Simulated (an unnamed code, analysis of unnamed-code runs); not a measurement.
Entries from a set of simulations; values are calculated unless marked as measured.

**MnGa2S4 (I-4): does an added electron stay on Mn?**

The cell holds 56 atoms: 8 Mn, 16 Ga and 32 S. Cell: a = 12.783 Å, b = 12.783 Å, c = 12.783 Å, α = 129.6°, β = 129.6°, γ = 74.1°. It derives from MnGa2S4 (space group I-4). Nearest the centre at fractional (0.625, 0.125, 0.000): S14 at 2.34 Å, S46 at 2.35 Å, S40 at 2.38 Å, S34 at 2.39 Å, Ga31 at 2.55 Å, Ga9 at 2.72 Å, Mn29 at 2.72 Å, Mn50 at 2.72 Å. The cell carries charge −1.

| Item | Value |
| --- | --- |
| method | plane-wave PAW DFT, PBEsol+U; relaxation of all atoms of a supercell at fixed charge in a uniform background; PAW set soft_1 (and 2 further levels or steps) |
| program | unnamed code and analysis of the unnamed code runs 0.2.0 |
| settings of one run | cutoff 420 eV, 1×1×1 k-mesh, smearing width 0.01 eV, sites (28, 49), host order ferromagnetic, high spin, PAW set soft 1, cell from the host's, relaxed in a run of its own, Hubbard terms Mn d U_eff 4.5 eV |
| cost | 2 runs, 2.2 min in all on 8 threads of Arm Neoverse V1, shared host (the runs of this entry) |
| notes | The cell carries charge −1 in a uniform background. The run is spin-polarised, with a total moment of 39.00 μB a cell (absolute 40.09). One k-point samples the zone, so gaps and level spacings can miss the band edges. Limits: sampling at the zone centre alone can move energies of charged and open-shell states by tenths of an eV or more in cells of this size; gap and trapping depend on the U chosen (Mn d 4.5 eV). |
| carrier trapped on the chosen site | no |
| size of the moment change on that site | 0.02 μB |

With PBEsol+U (4.5 eV) (Mn d 4.5 eV) the electron does not stay on the chosen Mn atom: it is spread over more than 30 atoms in effect, so no hop between such sites was computed. The magnetic order was assumed and need not be the ground state; parallel spins on neighbours help a carrier to spread. The search for lower electronic states was switched off. Another U, a hybrid or another start may give another answer.

[Hosts, paths, dates, database ids (printed as entryN), source tags and the programs' standing remarks are cut or masked in the printed files.]
